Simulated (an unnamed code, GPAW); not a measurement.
# NaCdCl3 (model structure): optical spectrum from first principles, part 2 of 3

Aim: the dielectric function of NaCdCl3 (model structure), and the optical constants that follow from it. The structure is a model built here, which may or may not match a known phase. It was built so: All F replaced by Cl and Mg replaced by Cd in the Pm-3m structure of NaMgF3. The cell is first relaxed with the unnamed code.

GPAW 26.7.0; DFT, RPBE, plane-wave PAW (GPAW data sets), scalar-relativistic, RPA, optical limit.

So far: Starting point; Relaxation.

### 3. Ground state

First the ground state: is it a metal or has it a gap?

This step: DFT, RPBE, plane-wave PAW (GPAW data sets), scalar-relativistic, ground state (GPAW 26.7.0).

gs.py

```python
from ase import Atoms
from ase.dft.bandgap import bandgap
from gpaw import GPAW, PW, FermiDirac

atoms = Atoms(['Cd', 'Cl', 'Cl', 'Cl', 'Na'],
              cell=[[5.30679843, 0.00000000, 0.00000000],
                    [0.00000000, 5.30679843, 0.00000000],
                    [0.00000000, 0.00000000, 5.30679843]],
              scaled_positions=[[0.50000000, 0.50000000, 0.50000000],
                                [0.00000000, 0.50000000, 0.50000000],
                                [0.50000000, 1.00000000, 0.50000000],
                                [0.50000000, 0.50000000, 0.00000000],
                                [1.00000000, 0.00000000, 1.00000000]],
              pbc=[True, True, True])
atoms.calc = GPAW(mode=PW(400), xc='RPBE', kpts={'size': (4, 4, 4), 'gamma': True},
                  occupations=FermiDirac(0.05), maxiter=150, txt='gs.txt')
print('energy (eV)', atoms.get_potential_energy())
print('Fermi level (eV)', atoms.calc.get_fermi_level())
print('valence electrons', atoms.calc.get_number_of_electrons())
print('gap (eV)', bandgap(atoms.calc, output=None)[0])
print('direct gap (eV)', bandgap(atoms.calc, direct=True, output=None)[0])
atoms.calc.write('gs.gpw')
```

Started as:

```console
$ OMP_NUM_THREADS=1 python gs.py
```

Numbers of over 12 decimals in the logs are rounded to 6 here.

What it wrote:

```text
__  _  _
 | _ |_)|_||  |
 |__||  | ||/\| - 26.7.0

Versions:
  Python: 3.12.14
  ASE:    3.29.0
  Numpy:  2.5.5
  Scipy:  1.18.1
  Libxc:  7.0.0

Input parameters:
  mode=PW(ecut=400.0),
  kpts=MonkhorstPack(size=(4, 4, 4), gamma=True),
  maxiter=150,
  occupations=Occupations(name='fermi-dirac', width=0.05, fixmagmom=False),
  xc=XC(name='RPBE')

Diagonalizing LCAO Hamiltonian
Converting LCAO to pw mode
    .------------.
   /|            |
  / |            |
 *  |            |
 |  |            |
 |Cl|    Cd      |
 |  |            |
 |  .--Cl--------.
 | /            /
 |/      Cl    /
 Na-----------*

Atoms  # Å, Bohr magnetons
|   | symbol |        x |        y |        z |    initial magnetic moments |
| 0 |     Cd | 2.653399 | 2.653399 | 2.653399 | ( 0.0000,  0.0000,  0.0000) |
| 1 |     Cl | 0.000000 | 2.653399 | 2.653399 | ( 0.0000,  0.0000,  0.0000) |
| 2 |     Cl | 2.653399 | 5.306798 | 2.653399 | ( 0.0000,  0.0000,  0.0000) |
| 3 |     Cl | 2.653399 | 2.653399 | 0.000000 | ( 0.0000,  0.0000,  0.0000) |
| 4 |     Na | 5.306798 | 0.000000 | 5.306798 | ( 0.0000,  0.0000,  0.0000) |

Unit cell  # Å
| periodic |        x |        y |        z |  lengths |    angles |
|      yes | 5.306798 | 0.000000 | 0.000000 | 5.306798 | 90.000000 |
|      yes | 0.000000 | 5.306798 | 0.000000 | 5.306798 | 90.000000 |
|      yes | 0.000000 | 0.000000 | 5.306798 | 5.306798 | 90.000000 |

Number of symmetries: 48
Symmetry operations  # r_c * U_cc + t_c -> r_c
|    | kind |            matrix            |
|  0 |  E   |  1, 0, 0,  0, 1, 0,  0, 0, 1 |
|  1 |  σ   |  1, 0, 0,  0, 1, 0,  0, 0,-1 |
|  2 |  σ   |  1, 0, 0,  0, 0, 1,  0, 1, 0 |
|  3 |  C4  |  1, 0, 0,  0, 0, 1,  0,-1, 0 |
|  4 |  C4  |  1, 0, 0,  0, 0,-1,  0, 1, 0 |
|  5 |  σ   |  1, 0, 0,  0, 0,-1,  0,-1, 0 |
|  6 |  σ   |  1, 0, 0,  0,-1, 0,  0, 0, 1 |
|  7 |  C2  |  1, 0, 0,  0,-1, 0,  0, 0,-1 |
|  8 |  σ   |  0, 1, 0,  1, 0, 0,  0, 0, 1 |
|  9 |  C2  |  0, 1, 0,  1, 0, 0,  0, 0,-1 |
| 10 |  C3  |  0, 1, 0,  0, 0, 1,  1, 0, 0 |
| 11 |  S6  |  0, 1, 0,  0, 0, 1, -1, 0, 0 |
| 12 |  S6  |  0, 1, 0,  0, 0,-1,  1, 0, 0 |
| 13 |  C3  |  0, 1, 0,  0, 0,-1, -1, 0, 0 |
| 14 |  C4  |  0, 1, 0, -1, 0, 0,  0, 0, 1 |
| 15 |  S4  |  0, 1, 0, -1, 0, 0,  0, 0,-1 |
| 16 |  C3  |  0, 0, 1,  1, 0, 0,  0, 1, 0 |
| 17 |  S6  |  0, 0, 1,  1, 0, 0,  0,-1, 0 |
| 18 |  σ   |  0, 0, 1,  0, 1, 0,  1, 0, 0 |
| 19 |  C4  |  0, 0, 1,  0, 1, 0, -1, 0, 0 |
| 20 |  C2  |  0, 0, 1,  0,-1, 0,  1, 0, 0 |
| 21 |  S4  |  0, 0, 1,  0,-1, 0, -1, 0, 0 |
| 22 |  S6  |  0, 0, 1, -1, 0, 0,  0, 1, 0 |
| 23 |  C3  |  0, 0, 1, -1, 0, 0,  0,-1, 0 |
| 24 |  S6  |  0, 0,-1,  1, 0, 0,  0, 1, 0 |
| 25 |  C3  |  0, 0,-1,  1, 0, 0,  0,-1, 0 |
| 26 |  C4  |  0, 0,-1,  0, 1, 0,  1, 0, 0 |
| 27 |  σ   |  0, 0,-1,  0, 1, 0, -1, 0, 0 |
| 28 |  S4  |  0, 0,-1,  0,-1, 0,  1, 0, 0 |
| 29 |  C2  |  0, 0,-1,  0,-1, 0, -1, 0, 0 |
| 30 |  C3  |  0, 0,-1, -1, 0, 0,  0, 1, 0 |
| 31 |  S6  |  0, 0,-1, -1, 0, 0,  0,-1, 0 |
| 32 |  C4  |  0,-1, 0,  1, 0, 0,  0, 0, 1 |
| 33 |  S4  |  0,-1, 0,  1, 0, 0,  0, 0,-1 |
| 34 |  S6  |  0,-1, 0,  0, 0, 1,  1, 0, 0 |
| 35 |  C3  |  0,-1, 0,  0, 0, 1, -1, 0, 0 |
| 36 |  C3  |  0,-1, 0,  0, 0,-1,  1, 0, 0 |
| 37 |  S6  |  0,-1, 0,  0, 0,-1, -1, 0, 0 |
| 38 |  σ   |  0,-1, 0, -1, 0, 0,  0, 0, 1 |
| 39 |  C2  |  0,-1, 0, -1, 0, 0,  0, 0,-1 |
| 40 |  σ   | -1, 0, 0,  0, 1, 0,  0, 0, 1 |
| 41 |  C2  | -1, 0, 0,  0, 1, 0,  0, 0,-1 |
| 42 |  C2  | -1, 0, 0,  0, 0, 1,  0, 1, 0 |
| 43 |  S4  | -1, 0, 0,  0, 0, 1,  0,-1, 0 |
| 44 |  S4  | -1, 0, 0,  0, 0,-1,  0, 1, 0 |
| 45 |  C2  | -1, 0, 0,  0, 0,-1,  0,-1, 0 |
| 46 |  C2  | -1, 0, 0,  0,-1, 0,  0, 0, 1 |
| 47 |  i   | -1, 0, 0,  0,-1, 0,  0, 0,-1 |

BZ-sampling:
  Number of BZ points: 64
  Number of IBZ points: 10

  Monkhorst-Pack size: [4, 4, 4]
  Monkhorst-Pack shift: [0.125, 0.125, 0.125]

K-points  # in reciprocal-cell coordinates
|   |                                coordinates |     weight |
| 0 | (  0.00000000,   0.00000000,   0.00000000) | 0.01562500 |
| 1 | (  0.25000000,   0.00000000,   0.00000000) | 0.09375000 |
| 2 | (  0.25000000,   0.25000000,   0.00000000) | 0.18750000 |
| 3 | (  0.25000000,   0.25000000,   0.25000000) | 0.12500000 |
| 4 | (  0.50000000,   0.00000000,   0.00000000) | 0.04687500 |
| 5 | (  0.50000000,   0.25000000,   0.00000000) | 0.18750000 |
| 6 | (  0.50000000,   0.25000000,   0.25000000) | 0.18750000 |
| 7 | (  0.50000000,   0.50000000,   0.00000000) | 0.04687500 |
| 8 | (  0.50000000,   0.50000000,   0.25000000) | 0.09375000 |
| 9 | (  0.50000000,   0.50000000,   0.50000000) | 0.01562500 |

Plane wave coefficients: 2800
Cutoff: 400.0 eV

Spin-components: 1 (collinear spins)
Bands:           28
Projectors:      26
Spin-degeneracy: 2
Datatype:        complex128

Parallelization:
  kpt:    1
  domain: 1
  band:   1

Density:
  Valence electrons: 40.0
  Components: 1
  Grid points: [25 25 25]
  Charge: 0.0  # |e|

Potential:
  Grid points: [25 25 25]

species:
  Cd:
    name:    Cadmium
    id:
    Z:       48.0
    valence: 12
    core:    36
    charge:  0.0  # [|e|]
    compensation charges:
      type: gauss
      rc: 0.38  # [Å]
      lmax: 2
    cutoffs:
      filter: 2.12  # [Å]
      core: 2.62  # [Å]
    projectors
    | kind |    occ | energy [eV] | rcut [Å] |
    |   5s |  2.000 |      -5.542 |    1.191 |
    |   5p |  0.000 |      -1.167 |    1.228 |
    |   4d | 10.000 |     -11.705 |    1.164 |
    |    s |        |      21.670 |    1.191 |
    |    p |        |      26.044 |    1.228 |
    |    d |        |      15.507 |    1.164 |

    Using partial waves for Cd as LCAO basis

  Cl:
    name:    Chlorine
    id:
    Z:       17.0
    valence: 7
    core:    10
    charge:  0.0  # [|e|]
    compensation charges:
      type: gauss
      rc: 0.25  # [Å]
      lmax: 2
    cutoffs:
      filter: 1.40  # [Å]
      core: 1.49  # [Å]
    projectors
    | kind |    occ | energy [eV] | rcut [Å] |
    |   3s |  2.000 |     -20.687 |    0.794 |
    |   3p |  5.000 |      -8.572 |    0.794 |
    |    s |        |       6.524 |    0.794 |
    |    p |        |      18.639 |    0.794 |
    |    d |        |       0.000 |    0.794 |

    Using partial waves for Cl as LCAO basis

  Na:
    name:    Sodium
    id:
    Z:       11.0
    valence: 7
    core:    4
    charge:  0.0  # [|e|]
    compensation charges:
      type: gauss
      rc: 0.37  # [Å]
      lmax: 2
    cutoffs:
      filter: 2.17  # [Å]
      core: 2.59  # [Å]
    projectors
    | kind |    occ | energy [eV] | rcut [Å] |
    |   3s |  1.000 |      -2.721 |    1.201 |
    |   2p |  6.000 |     -28.640 |    1.217 |
    |   3p |  0.000 |      -0.777 |    1.217 |
    |    s |        |      24.491 |    1.201 |
    |    d |        |       0.000 |    1.238 |

    Using partial waves for Na as LCAO basis

Reference energy: -194279.922578  # eV

eigensolver:
  PPCG
  Converge bands: occupied
  niter=2

density mixing:
  MSR1-Mixer
  Pratt-step length: 0.05
  Maximum mixing coefficient: 0.75
  Old densities: 10
  SVD Regularization: 0.005
  Good broyden scale: 1.0
  Trust region scale: 1.0
  Backstep threshold: 4.0
  History deletion threshold: 6.0
  Fourier metric: weight=20.0, sigma=0.015

occupation numbers:
  Fermi-Dirac:
    width: 0.0500  # eV

poisson solver:
  ecut: 3200.0  # eV

xc functional:
  name: RPBE with 2 nearest neighbor stencil

convergence criteria:
- Maximum [total energy] change in last 3 cyles: 0.0005 eV / valence electron
- Maximum integral of absolute [dens]ity change: 0.0001 electrons / valence electron
- Maximum integral of absolute [eigenst]ate change: 4e-08 eV^2 / valence electron
maximum number of iterations: 150

SCF iterations
|iter     |      energy | eigst |  dens |
|iter:   1||  -13.746581 | -0.82 |       |
|iter:   2||  -13.520134 | -2.12 | -1.14 |
|iter:   3||  -12.603693 | -1.11 | -1.17 |
|iter:   4||  -12.605838 | -2.62 | -1.79 |
|iter:   5||  -12.608660c| -3.91 | -2.26 |
|iter:   6||  -12.608852c| -5.24 | -3.17 |
|iter:   7||  -12.608891c| -6.08 | -3.60 |
|iter:   8||  -12.608895c| -7.09 | -4.19c|
|iter:   9||  -12.608895c| -8.07c| -4.88c|

Converged in 9 steps
Energy contributions relative to reference atoms: (reference = -194279.922578)

Energy contributions:
  Kinetic:          28.791106
  Coulomb:         -26.632606
  Zero:              0.088499
  External:          0.000000
  Xc:              -14.855894
  Entropy:          -0.000000
  Spinorbit:         0.000000
  ----------------------------
  Free energy:     -12.608895
  Extrapolated:    -12.608895

dipole moment: (-24.819540, -24.819540, -24.819540)  # |e|*Ang

Fermi level: 0.873
Eigenvalues  # (at kpt = [0.000, 0.000, 0.000])
| band index |      eig [eV] | occ [0-2] |
|          0 |       -23.362 |     2.000 |
|        ... |               |           |
|         12 |        -2.686 |     2.000 |
|         13 |        -2.686 |     2.000 |
|         14 |        -0.797 |     2.000 |
|         15 |        -0.797 |     2.000 |
|         16 |        -0.797 |     2.000 |
|         17 |        -0.701 |     2.000 |
|         18 |        -0.701 |     2.000 |
|         19 |        -0.701 |     2.000 |
|         20 |         1.756 |     0.000 |
|         21 |         3.991 |     0.000 |
|         22 |         9.160 |     0.000 |
|         23 |         9.160 |     0.000 |
|         24 |         9.160 |     0.000 |
|         25 |         9.816 |     0.000 |
|         26 |         9.816 |     0.000 |
|         27 |         9.816 |     0.000 |

Gap: 1.876 eV
Transition (v -> c):
  (s=0, k=9, n=19, [0.50, 0.50, 0.50]) -> (s=0, k=0, n=20, [0.00, 0.00, 0.00])
Direct/indirect transitions are different
Direct gap: 2.457 eV
Transition at: (s=0, k=0, n=19, [0.00, 0.00, 0.00])

--- standard output ---
energy (eV) -12.608895
Fermi level (eV) 0.872715
valence electrons 40.0
gap (eV) 1.875519
direct gap (eV) 2.457114
```

Hardware: 1 thread of Arm Neoverse V2, shared host.

Read-outs, printed or worked out from the files:

```
energy                 : -12.61 eV
Fermi energy           : 0.8727 eV
gap on the k-mesh      : 1.876 eV
direct gap on the mesh : 2.457 eV
electrons              : 40
```

There is a gap, 1.88 eV on this mesh (points off the mesh can give less), so no carriers' term is needed.

### 4. Bands for the response

At the fixed density, many empty bands are solved on the mesh of the response, since the spectrum sums over them.

This step: DFT, RPBE, plane-wave PAW (GPAW data sets), scalar-relativistic, bands at fixed density (GPAW 26.7.0).

nscf.py

```python
from ase.dft.bandgap import bandgap
from gpaw import GPAW, FermiDirac

calc = GPAW('gs.gpw').fixed_density(kpts={'size': (6, 6, 6), 'gamma': True}, nbands=74, convergence={'bands': 68},
                                    occupations=FermiDirac(0.001), txt='nscf.txt')
print('gap (eV)', bandgap(calc, output=None)[0])
print('direct gap (eV)', bandgap(calc, direct=True, output=None)[0])
print('top band over the Fermi level (eV)', min(calc.get_eigenvalues(kpt=k)[67] for k in range(len(calc.get_ibz_k_points()))) - calc.get_fermi_level())
calc.write('full.gpw', mode='all')
```

Started as:

```console
$ OMP_NUM_THREADS=1 python nscf.py
```

What it wrote:

```text
Diagonalizing LCAO Hamiltonian
Converting LCAO to pw mode
convergence criteria:
- Maximum integral of absolute [eigenst]ate change: 4e-08 eV^2 / valence electron
maximum number of iterations: 150

SCF iterations
|iter     |      energy | eigst |  dens |
|iter:   1||             | +3.38 |       |
|iter:   2||             | +2.21 |       |
|iter:   3||             | +1.27 |       |
|iter:   4||             | +0.37 |       |
|iter:   5||             | -0.30 |       |
|iter:   6||             | -0.78 |       |
|iter:   7||             | -1.24 |       |
|iter:   8||             | -1.67 |       |
|iter:   9||             | -2.16 |       |
|iter:  10||             | -2.62 |       |
|iter:  11||             | -3.11 |       |
|iter:  12||             | -3.55 |       |
|iter:  13||             | -4.03 |       |
|iter:  14||             | -4.50 |       |
|iter:  15||             | -4.97 |       |
|iter:  16||             | -5.45 |       |
|iter:  17||             | -5.90 |       |
|iter:  18||             | -6.37 |       |
|iter:  19||             | -6.81 |       |
|iter:  20||             | -7.14 |       |
|iter:  21||             | -7.54c|       |
SCF steps: 21
  __  _  _
 | _ |_)|_||  |
 |__||  | ||/\| - 26.7.0

Versions:
  Python: 3.12.14
  ASE:    3.29.0
  Numpy:  2.5.5
  Scipy:  1.18.1
  Libxc:  7.0.0

Input parameters:
  mode=PW(ecut=400.0),
  convergence={'bands': 68},
  gpts=array([25, 25, 25]),
  kpts=MonkhorstPack(size=(6, 6, 6), gamma=True),
  maxiter=150,
  nbands=74,
  occupations=Occupations(name='fermi-dirac', width=0.001, fixmagmom=False),
  parallel={},
  xc=XC(name='RPBE')

--- standard output ---
gap (eV) 1.875519
direct gap (eV) 2.457114
top band over the Fermi level (eV) 24.100355
```

[end of part 2 of 3]

[Machine, clock and banner lines and Python warnings are left out of the logs.]

[Logs are printed without paths, hosts, clocks, repeated set-up lines and the standing remarks that a program may print on its own settings, such as how far it seeks lower states.]

[Hosts, paths, dates, database ids (printed as entryN), source tags and the programs' standing remarks are cut or masked in the printed files.]
